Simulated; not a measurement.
## InP (F-43m): how G0W0 depends on its starting point

Aim: G0W0 for InP (F-43m) on several starting functionals, at one mesh, band count and screening cutoff.

Main program and level: unnamed code; G0W0 on several functionals, plane waves, PAW.

In doubt: masses and optical values from hybrid runs of this build are listed as unsure (steps 3, 4), which bears on the screening that GW takes from such a start.

### Step 1. The structure

It takes space group F-43m (No. 216, cubic). Conventional cell: a = 5.869 Å, b = 5.869 Å, c = 5.869 Å, α = 90.00°, β = 90.00°, γ = 90.00°. Nearest to In lie 4 P at 2.54 Å. P has 4 In at 2.54 Å nearest. Farther neighbours are not listed.

As a file:

```cif
data_structure
_symmetry_space_group_name_H-M 'F-43m'
_symmetry_Int_Tables_number 216
_cell_length_a 5.8687
_cell_length_b 5.8687
_cell_length_c 5.8687
_cell_angle_alpha 90.000
_cell_angle_beta 90.000
_cell_angle_gamma 90.000
_cell_volume 202.13
loop_
_atom_site_label
_atom_site_type_symbol
_atom_site_symmetry_multiplicity
_atom_site_Wyckoff_symbol
_atom_site_fract_x
_atom_site_fract_y
_atom_site_fract_z
_atom_site_occupancy
In1 In 4 a 0.00000 0.00000 0.00000 1
P1 P 4 d 0.25000 0.25000 0.75000 1
```

The cell and positions come from the Crystallography Open Database and are kept as given unless a step says otherwise.

### Step 2. G0W0 on PBE

Now the one-shot GW correction: screening in the RPA, then the self-energy of the levels asked for. This step takes PAW set soft_1 files.

This step: G0W0 on PBE, plane waves, PAW; PAW set soft_1.

input.yaml

```yaml
crystal:
  lattice:
    - [0.0, 2.93435, 2.93435]
    - [2.93435, 0.0, 2.93435]
    - [2.93435, 2.93435, 0.0]
  atoms:
    - { symbol: In, position: [0.0, 0.0, 0.0] }
    - { symbol: P, position: [0.25, 0.25, 0.25] }
kpoints:
  mp_grid: { grid: [4, 4, 4] }
hamiltonian:
  xc: pbe
  pseudopotentials: { kind: paw, paw: { folder: soft_1 } }
scf:
  occupations: { method: fixed }
gw:
  n_empty_bands: 150
  ecut_chi: 120
  qp_bands: [v2, c2]
  qp_kpoints: band_edges
  screening: { model: contour_deformation }
```

Run with:

```sh
> dft run input.yaml --threads 3 --pin off --max-ram 92160MiB --backend cuda --events-out ev --progress --plain --runs-dir out --devices 1 --max-vram 13GiB
```

Numbers of over 12 decimals in the logs are rounded to 6 here.

The log of the run:

```text
GPUs: using 1 of 1 available (devices: 1).
Engine: dft, x86_64-unknown-linux-gnu
Pseudopotentials: kind: paw
Pseudopotential: In, paw, valence charge 13, recommended cutoff 420 eV (normal), soft_1/In.paw
Pseudopotential: P, paw, valence charge 5, recommended cutoff 420 eV (normal), soft_1/P.paw
Functional definition: PBE
  parameter kappa = 0.804
  parameter beta = 0.066725
  exchange = pbe_x(kappa = kappa, mu = beta*pi^2/3)
  correlation = pbe_c(beta = beta)
device memory: the entry about to start is reckoned to put 0.8 GiB on a device that reports 33.2 GiB free (of which the cap on the GPU budget leaves the run 13.0 GiB)
GPU FFT provider: cuFFT
GPU libraries: cuBLAS 13.8.2, cuFFT 12.4.0, cuSOLVER 12.3.4
Crystal: 2 atoms, lattice volume = 50.532 Å³
Basis set: ecut = 420 eV, 965 PW (Γ)
Bands: 13, of which v1, the nominal top of the filled ones, is band 9 counted from 1 (8 counted from 0)
Symmetry: 24 space group operations
Space group: F-43m (ITA 216), of the structure as read, at distance tolerance 3.7e-5 Å
k-points: 8 of 64 (time reversal used)
Non-local potential: In, projectors of the file, l = 0: 2, l = 1: 2, l = 2: 2, l = 3: 1
Non-local potential: P, projectors of the file, l = 0: 2, l = 1: 2, l = 2: 1
PAW form: soft (Blöchl's): semilocal exchange-correlation on the pseudo side does not see the compensation charge
PAW one-centre angular grid: In, 590 points (default); XC on 64 Gauss nodes
PAW one-centre angular grid: P, 110 points (default); XC on 64 Gauss nodes
Initial density: superposition of atomic densities (chi_scale 0.1, normalization cell, long waves kept (reshape's long-wave potential 0.00 eV rms))
Initial wavefunctions: pseudopotential atomic-orbital guess
GPU buffer pool allocated for 27000 grid points (all kernels)
GPU transforms: local potential and band sums: pruned to the plane-wave sphere, on 27×27×27
Functional: x = pbe(κ = 0.804, μ = 0.219515), c = pbe(β = 0.066725)
SCF iter   1: F=—  HF=-6354.195331 eV  |F-HF|=—  |Δ(HF+E_count)|=         —  Δρ=3.59e-2  dr2=9.60e-1  ethr=3.10e-3  ⟨swp⟩=5.0  Hψ=565  notcnv=0  defer=11
preconditioner: auto → none  [insulator: Δε(μ)=0.973 eV  Ē_g=14.435 eV  n_scr=14 (ndim 8)  ℏωp=22.2 eV  f_vac=0.000  ε∞_Penn≈3.4]
SCF iter   2: F=—  HF=-6353.952275 eV  |F-HF|=—  |Δ(HF+E_count)|=   2.43e-1  Δρ=1.65e-2  dr2=9.73e-2  ethr=3.10e-3  ⟨swp⟩=3.1  Hψ=232  notcnv=0  defer=10
SCF iter   3: F=—  HF=-6353.943902 eV  |F-HF|=—  |Δ(HF+E_count)|=   8.37e-3  Δρ=6.57e-3  dr2=1.57e-2  ethr=5.41e-4  ⟨swp⟩=2.9  Hψ=181  notcnv=0  defer=12
SCF iter   4: F=—  HF=-6353.944594 eV  |F-HF|=—  |Δ(HF+E_count)|=   6.92e-4  Δρ=1.10e-3  dr2=4.30e-4  ethr=8.70e-5  ⟨swp⟩=3.6  Hψ=201  notcnv=0  defer=12
SCF iter   5: F=—  HF=-6353.944502 eV  |F-HF|=—  |Δ(HF+E_count)|=   9.29e-5  Δρ=2.34e-4  dr2=1.34e-5  ethr=2.39e-6  ⟨swp⟩=2.0  Hψ=196  notcnv=0  defer=12
SCF iter   6: F=—  HF=-6353.944518 eV  |F-HF|=—  |Δ(HF+E_count)|=   1.67e-5  Δρ=2.41e-5  dr2=2.07e-7  ethr=7.42e-8  ⟨swp⟩=2.1  Hψ=143  notcnv=0  defer=10
SCF iter   7: F=-6353.944518 eV  HF=-6353.944518 eV  |F-HF|=1.76e-9  |Δ(HF+E_count)|=   8.17e-8  Δρ=2.67e-6  dr2=3.45e-9  ethr=5.56e-10  ⟨swp⟩=6.1  Hψ=511  notcnv=0
SCF 1 converged in 7 iterations: F = -6353.944518 eV  dr2 = 3.45e-9
  greatest PAW one-centre occupation: 0.981 electrons in one spin orbital (limit 2), on the In atom at site 0 (counted from 0), in its partial waves of l = 2
device memory: the entry about to start is reckoned to put 1.3 GiB on a device that reports 33.1 GiB free (of which the cap on the GPU budget leaves the run 13.0 GiB)
NSCF: frozen V_eff on 8 k-points
the band table was solved once the SCF had ended and its energy, with any forces and stress, was formed, with the checks that follow a solve (682 applications of the Hamiltonian). They found nothing against the state; the energy, forces and stress were not computed again (output.eigenvalues in the input reference)
device memory: the entry about to start is reckoned to put 2.8 GiB on a device that reports 33.1 GiB free (of which the cap on the GPU budget leaves the run 13.0 GiB)
NSCF: frozen V_eff on 8 k-points
G₀W₀ screening: q 1/8
[... further progress lines ...]
device memory: the entry about to start is reckoned to put 0.3 GiB on a device that reports 32.4 GiB free (of which the cap on the GPU budget leaves the run 13.0 GiB)
NSCF: frozen V_eff on 1 k-points
SCF converged after 7 iterations
Free energy (F): -6353.944518 eV
Harris-Foulkes:  -6353.944518 eV  (|F-HF|=1.76e-9)
Internal energy: -6353.944518 eV  (E = F + TS)
E sigma→0 (E₀):  -6353.944518 eV
Fermi energy:    7.024351 eV
--- Per-component energies (eV) ---
  E_band       = -51.851010
  E_kinetic    = 288.184541
  E_local      = -1333.946846  (includes V_loc(G=0)·N_el)
  E_nonlocal   = 359.649910
  E_hartree    = 535.467426
  E_xc         = -215.485278
  E_vxc        = -150.017733  (∫ρ·V_xc dr)
  E_paw        = -4768.707758  (= ΣΔE_a)
  E_vpaw       = -286.655965  (= ΣTr[D̂ρ^β])
  E_aug_tail   = 0.000148  (compensation charges beyond the density's cutoff)
  E_ewald      = -1219.106662
  E_smearing   = -0.000000  (= −TS)
  E_closure    = 0.000000  (closes the sum)
  Σ components = -6353.944518   (vs F -6353.944518, Δ=0.00e0)
--- Band table (eV; the first three rows and the last of 8) ---
  k-point 0: bands = [... 5 lower, -4.4707, 7.0244, 7.0244, 7.0244, 7.7032, 11.0824, 11.0824, 11.0824]
  k-point 1: bands = [... 5 lower, -3.7977, 3.5794, 6.4669, 6.4669, 8.7915, 11.7822, 11.7822, 12.3239]
  k-point 2: bands = [... 5 lower, -2.7550, 1.2952, 6.0530, 6.0530, 8.4970, 11.8028, 11.8028, 14.1069]
  k-point 7: bands = [... 5 lower, -2.0233, 1.4178, 4.0771, 4.1163, 11.2988, 11.3753, 12.5556, 13.2142]
--- G₀W₀: contour deformation, 7 samples at zero and on the imaginary axis and 2 off it, 64 q-points, 150 empty bands' worth ---
  eigenvalues of the whole cell's RPA ε∞ on this k-mesh (on a slab, of 1 + 4πα/V) = 47.1473, 47.1473, 47.1473; static W/v taken at q = 0 is 0.021210
  bands read: the sum over 159 bands ends inside a degenerate multiplet in 2 slots, whose members it reads at an even weight; the widest, k=0: bands 159 to 161 (counted from 1) at 1/3 each
  gw.qp_kpoints: band_edges: 6 of 8 stored k-points solved, in 1 pass; an edge of the gap read off the rows below is read off those points alone
    valence top: of the k-points left out ik 5 came nearest to being solved in a further pass, in band 9 (counted from 1, as in the quasiparticle table): it holds the edge there only if its correction is more favourable than any solved in that band by at least 1.026 eV; those differ by 0.113 eV
    conduction bottom: of the k-points left out ik 4 came nearest to being solved in a further pass, in band 10 (counted from 1, as in the quasiparticle table): it holds the edge there only if its correction is more favourable than any solved in that band by at least 1.614 eV; those differ by 0.241 eV
    ik  band        ε_KS         Σx   Σc(E_QP)       V_xc       Z   E_QP_lin       E_QP  E_QP is
     0     8      7.0244   -16.9005     1.4222   -15.0680  0.7331     6.6051     6.6141  root
     0     9      7.0244   -16.9005     1.4222   -15.0680  0.7331     6.6051     6.6141  root
     0    10      7.7032    -9.9811    -4.0022   -14.0723  0.7533     7.7926     7.7923  root
     0    11     11.0824    -7.0394    -4.4189   -11.5529  0.7453    11.1774    11.1770  root
     1     8      6.4669   -16.4446     1.5758   -14.4281  0.7310     6.0150     6.0262  root
     1     9      6.4669   -16.4446     1.5758   -14.4281  0.7310     6.0150     6.0262  root
     1    10      8.7915    -8.8168    -4.1024   -12.9997  0.7523     8.8723     8.8721  root
     1    11     11.7822    -7.0653    -4.6248   -11.7924  0.7407    11.8849    11.8845  root
     2     8      6.0530   -16.2776     1.7511   -14.0610  0.7278     5.5745     5.5876  root
     2     9      6.0530   -16.2776     1.7511   -14.0610  0.7278     5.5745     5.5876  root
     2    10      8.4970    -8.7752    -4.0331   -12.8728  0.7556     8.5617     8.5615  root
     2    11     11.8028    -6.6802    -4.5860   -11.3294  0.7364    11.8661    11.8659  root
     3     8      5.6150   -15.8674     1.8447   -13.5396  0.7244     5.1169     5.1320  root
     3     9      5.6150   -15.8674     1.8447   -13.5396  0.7244     5.1169     5.1320  root
     3    10      9.4874    -6.9167    -4.0600   -10.9609  0.7585     9.4717     9.4716  root
     3    11     10.1332    -8.4597    -4.3207   -12.8434  0.7407    10.1963    10.1963  root
     6     8      4.7062   -15.5777     2.2451   -12.8126  0.7127     4.1662     4.1861  root
     6     9      4.7062   -15.5777     2.2451   -12.8126  0.7127     4.1662     4.1861  root
     6    10      8.7683    -6.4347    -3.8007   -10.0832  0.7653     8.6170     8.6161  root
     6    11      9.2746    -7.7438    -4.0652   -11.8226  0.7548     9.2883     9.2883  root
     7     8      4.0771   -15.3071     2.4184   -12.3513  0.6999     3.5199     3.5395  root
     7     9      4.1163   -14.6256     2.2815   -11.8208  0.7029     3.5715     3.5929  root
     7    10     11.2988    -6.9539    -4.3167   -11.2150  0.7400    11.2432    11.2430  root
     7    11     11.3753    -9.0184    -4.9426   -14.1990  0.7165    11.6160    11.6133  root
```

Run time: 14 s. Hardware: 1 × NVIDIA H100 80GB HBM3 (shared by 6 runs) with 3 threads of AMD EPYC 7R13 (Zen 3), shared host; peak memory 1 GiB.

This step gave:

| Property | Result |
| --- | --- |
| bands summed | 159 |
| RPA ε∞ on this mesh (eigenvalues) | 47.15, 47.15, 47.15 |
| plane waves in the screening matrix | 169 |
| q-points in the mesh | 64 |
| G0W0 gap on the mesh | 1.178 eV |
| k of the valence top | 0, 0, 0 |
| k of the conduction bottom | 0, 0, 0 |
| starting gap on the mesh | 0.6788 eV |
| Z at the valence top | 0.7331 |
| Z at the conduction bottom | 0.7533 |
| least direct G0W0 gap on the computed points | 1.178 eV |

The gap on the mesh goes from 0.68 eV to 1.18 eV, a correction of +0.50 eV. Between the two edge states, bare exchange in place of the xc potential would open the gap by 5.92 eV, and correlation takes back 5.42 eV.

### Step 3. G0W0 on HSE06

One-shot GW remembers its start. Another functional's orbitals and levels show by how much.

This step: G0W0 on HSE06, plane waves, PAW; PAW set soft_1.

Edit input.yaml of step 2 so:

```diff
@@ -11,3 +11,3 @@
 hamiltonian:
-  xc: pbe
+  xc: hse06
   pseudopotentials: { kind: paw, paw: { folder: soft_1 } }
```

The log of the run:

```text
GPUs: using 1 of 1 available (devices: 1).
[...]
davidson cushion auto → on  (no smearing: the cushion is to keep the highest requested band from converging to the state above it; pin scf.eigensolver.cushion to override)
[...]
GPU FFT provider: cuFFT
GPU libraries: cuBLAS 13.8.2, cuFFT 12.4.0, cuSOLVER 12.3.4
Crystal: 2 atoms, lattice volume = 50.532 Å³
Basis set: ecut = 420 eV, 965 PW (Γ)
Bands: 13, of which v1, the nominal top of the filled ones, is band 9 counted from 1 (8 counted from 0)
[... 1 set-up line as in the run before ...]
[...]
k-points: 8 of 64 (time reversal used)
[...]
GPU buffer pool allocated for 27000 grid points (all kernels)
[...]
SCF iter   1: F=—  HF=-6354.157564 eV  |F-HF|=—  |Δ(HF+E_count)|=         —  Δρ=3.57e-2  dr2=9.33e-1  ethr=1.00e-1  ⟨swp⟩=5.0  Hψ=347  notcnv=0
[...]
SCF iter   5: F=-6353.944637 eV  HF=-6353.944625 eV  |F-HF|=1.19e-5  |Δ(HF+E_count)|=   4.64e-5  Δρ=3.31e-4  dr2=2.42e-5  ethr=2.50e-6  ⟨swp⟩=3.0  Hψ=293  notcnv=0
SCF 1 stopped early in 5 iterations: F = -6353.944637 eV  dr2 = 2.42e-5
[...]
GPU FFT provider: cuFFT
GPU libraries: cuBLAS 13.8.2, cuFFT 12.4.0, cuSOLVER 12.3.4
[...]
GPU buffer pool allocated for 27000 grid points (all kernels)
[...]
Free energy (F): -6358.484187 eV
Frozen-core exchange: fock
[...]
Internal energy: -6358.484187 eV  (E = F + TS)
E sigma→0 (E₀):  -6358.484187 eV
Fermi energy:    6.580454 eV
[...]
--- Band table (eV; the first three rows and the last of 8) ---
  k-point 0: bands = [... 5 lower, -6.1100, 6.5805, 6.5805, 6.5805, 8.0893, 11.4944]
  k-point 1: bands = [... 5 lower, -5.3796, 2.9130, 5.9818, 5.9818, 9.1673, 12.2399]
  k-point 2: bands = [... 5 lower, -4.2493, 0.3627, 5.5262, 5.5262, 8.8461, 12.2291]
  k-point 7: bands = [... 5 lower, -3.4585, 0.5422, 3.3796, 3.4543, 11.6228, 11.9697]
  guard bands above this table: 2 of the run's 13 bands. The solve was not asked for them (output.publish_guard_bands: true or output.eigenvalues: true publishes all)
[...]
0     8      6.5805   -16.8792     1.3222   -15.3852  0.7716     6.4082     6.4087  root
     0     9      6.5805   -16.8792     1.3222   -15.3852  0.7716     6.4082     6.4087  root
     0    10      8.0893    -9.5074    -3.9217   -13.3526  0.7896     8.0130     8.0129  root
     0    11     11.4944    -6.8724    -4.1968   -10.9958  0.7836    11.4211    11.4209  root
     1     8      5.9818   -16.4482     1.4474   -14.8229  0.7695     5.8033     5.8039  root
     1     9      5.9818   -16.4482     1.4474   -14.8229  0.7695     5.8033     5.8039  root
     1    10      9.1673    -8.4794    -3.9829   -12.3879  0.7890     9.0929     9.0928  root
     1    11     12.2399    -6.8757    -4.3687   -11.1496  0.7742    12.1454    12.1451  root
[...]
6     8      4.0564   -15.5883     2.0008   -13.4139  0.7536     3.8821     3.8828  root
     6     9      4.0564   -15.5883     2.0008   -13.4139  0.7536     3.8821     3.8828  root
     6    10      8.9580    -6.1843    -3.6684    -9.6573  0.8002     8.7632     8.7625  root
     6    11      9.5836    -7.3992    -3.9027   -11.1958  0.7921     9.4777     9.4775  root
```

It took 16 s on 1 × NVIDIA H100 80GB HBM3 (shared by 6 runs) with 3 threads; peak memory 1.1 GiB; 13 s of CPU time.

Numbers from this step:

* bands summed: 159
* RPA ε∞ on this mesh (eigenvalues): 13.67, 13.67, 13.67
* plane waves in the screening matrix: 169
* q-points in the mesh: 64
* G0W0 gap on the mesh: 1.604 eV
* k of the valence top: 0, 0, 0
* k of the conduction bottom: 0, 0, 0
* starting gap on the mesh: 1.509 eV
* Z at the valence top: 0.7716
* Z at the conduction bottom: 0.7896
* least direct G0W0 gap on the computed points: 1.604 eV

Against the run with 4×4×4 mesh, 150 empty bands, screening to 120 eV, PAW set soft_1 files on PBE, the gap moves by +0.43 eV, while the start moved by +0.83 eV.

### Step 4. G0W0 on PBE0

This step: G0W0 on PBE0, plane waves, PAW; PAW set soft_1.

Edit input.yaml of step 3 so:

```diff
@@ -11,3 +11,3 @@
 hamiltonian:
-  xc: hse06
+  xc: pbe0
   pseudopotentials: { kind: paw, paw: { folder: soft_1 } }
```

The log of the run:

```text
GPUs: using 1 of 1 available (devices: 1).
[...]
GPU FFT provider: cuFFT
GPU libraries: cuBLAS 13.8.2, cuFFT 12.4.0, cuSOLVER 12.3.4
Crystal: 2 atoms, lattice volume = 50.532 Å³
Basis set: ecut = 420 eV, 965 PW (Γ)
Bands: 13, of which v1, the nominal top of the filled ones, is band 9 counted from 1 (8 counted from 0)
[... 1 set-up line as in the run before ...]
[...]
k-points: 8 of 64 (time reversal used)
[...]
1    10      9.4950    -8.4644    -3.8929   -12.0540  0.8063     9.1927     9.1917  root
     1    11     12.5974    -6.8671    -4.2403   -10.7842  0.7945    12.2757    12.2741  root
[...]
6     8      3.6634   -15.5927     1.8766   -13.8057  0.7748     3.7529     3.7530  root
     6     9      3.6634   -15.5927     1.8766   -13.8057  0.7748     3.7529     3.7530  root
     6    10      9.2758    -6.1755    -3.5752    -9.3307  0.8169     8.8576     8.8557  root
     6    11      9.9198    -7.3725    -3.8049   -10.8334  0.8096     9.5771     9.5758  root
[key lines of the parts left out:]
Free energy (F): -6357.966638 eV
Fermi energy:    6.227334 eV
```

Wall time 26 s (1 × NVIDIA H100 80GB HBM3 (shared by 6 runs) with 3 threads); peak memory 1.1 GiB.

This step gave:

| Quantity | Value |
| --- | --- |
| bands summed | 159 |
| RPA ε∞ on this mesh (eigenvalues) | 10.43, 10.43, 10.43 |
| plane waves in the screening matrix | 169 |
| G0W0 gap on the mesh | 1.787 eV |
| k of the valence top | 0, 0, 0 |
| k of the conduction bottom | 0, 0, 0 |
| starting gap on the mesh | 2.173 eV |
| least direct G0W0 gap on the computed points | 1.787 eV |

Against the run with 4×4×4 mesh, 150 empty bands, screening to 120 eV, PAW set soft_1 files on HSE06, the gap moves by +0.18 eV, while the start moved by +0.66 eV.

### Step 5. Side by side

All on the 4×4×4 mesh with 150 empty bands and screening to 120 eV. Times are wall times on 1 × NVIDIA H100 80GB HBM3 (shared by 6 runs) with 3 threads of AMD EPYC 7R13 (Zen 3), shared host, good to a factor of about two.

```csv
start,starting gap (eV),shift (eV),G0W0 gap (eV),RPA ε∞ (harmonic mean),"Z (valence, conduction)",time
PBE,0.68,+0.50,1.18,47.15,"0.73, 0.75",14 s
HSE06,1.51,+0.10,1.60,13.67,"0.77, 0.79",16 s
PBE0,2.17,−0.39,1.79,10.43,"0.79, 0.81",26 s
```

How the two edges are built up, in eV (the quasiparticle level is the starting level plus Σx plus Σc less Vxc):

```csv
run,edge,start,Σx,Σc,Vxc,Z,QP
PBE,valence top,7.02,-16.90,1.42,-15.07,0.73,6.61
PBE,conduction bottom,7.70,-9.98,-4.00,-14.07,0.75,7.79
HSE06,valence top,6.58,-16.88,1.32,-15.39,0.77,6.41
HSE06,conduction bottom,8.09,-9.51,-3.92,-13.35,0.79,8.01
PBE0,valence top,6.23,-16.89,1.24,-15.74,0.79,6.32
PBE0,conduction bottom,8.40,-9.48,-3.84,-13.03,0.81,8.11
```

For a hybrid start, Vxc holds its share of exact exchange.

### Step 6. Results

| Property | Result |
| --- | --- |
| G0W0@PBE | 1.18 eV (start 0.68 eV) |
| G0W0@HSE06 | 1.60 eV (start 1.51 eV) |
| G0W0@PBE0 | 1.79 eV (start 2.17 eV) |
| known limits | not at the basis limit; mesh may overstate the screening; no spin-orbit coupling; coarse k mesh |

What this shows: The starting gaps span 1.49 eV and the G0W0 gaps 0.61 eV. Between PBE and PBE0, 0.61 eV of the 1.49 eV survives, 41 %. PBE0 screens less than PBE (ε∞ 10.43 against 47.15). Of the 0.61 eV by which its G0W0 gap is higher, the correlation part gives +0.34 eV, and exchange with the one-particle terms, which follow the orbitals, +0.27 eV. On PBE0 the correction is negative: that start lies above its own G0W0 value. The smallest correction, +0.10 eV, is on HSE06, the start nearest to reproducing itself. Bands and cutoff are finite, so the gap is not at the basis limit. The miss can reach some tenths of an eV and take either sign; the mesh is an error of its own. The 4×4×4 mesh is coarse for this cell (its supercell is 17 Å along the shortest edge). The RPA ε∞ on it, from the PBE start, is 47.15; such meshes misread the long-range screening, most where the gap is narrow. The program warns that the mesh is coarse for exact exchange, which bears on the hybrid start's gap. For the PBE start: The RPA ε∞ on this mesh reaches over 25; with a narrow direct gap a coarse mesh can overstate it, and the correction is then too small. The many-body steps are scalar-relativistic: spin-orbit coupling is not in them.

[Paths, hosts, dates, memory and timing lines, banners, echoed tables and standing remarks are left out of the program output.]

[Logs are printed without paths, hosts, clocks, repeated set-up lines and the standing remarks that a program may print on its own settings, such as how far it seeks lower states.]

[Runs of the session that timed out or met a known fault of the program may be left out.]

[Cells called generated may have been cut or substituted from an entry of the Crystallography Open Database or the Materials Project.]

[Hosts, paths, dates, database ids (printed as entryN), source tags and the programs' standing remarks are cut or masked in the printed files.]
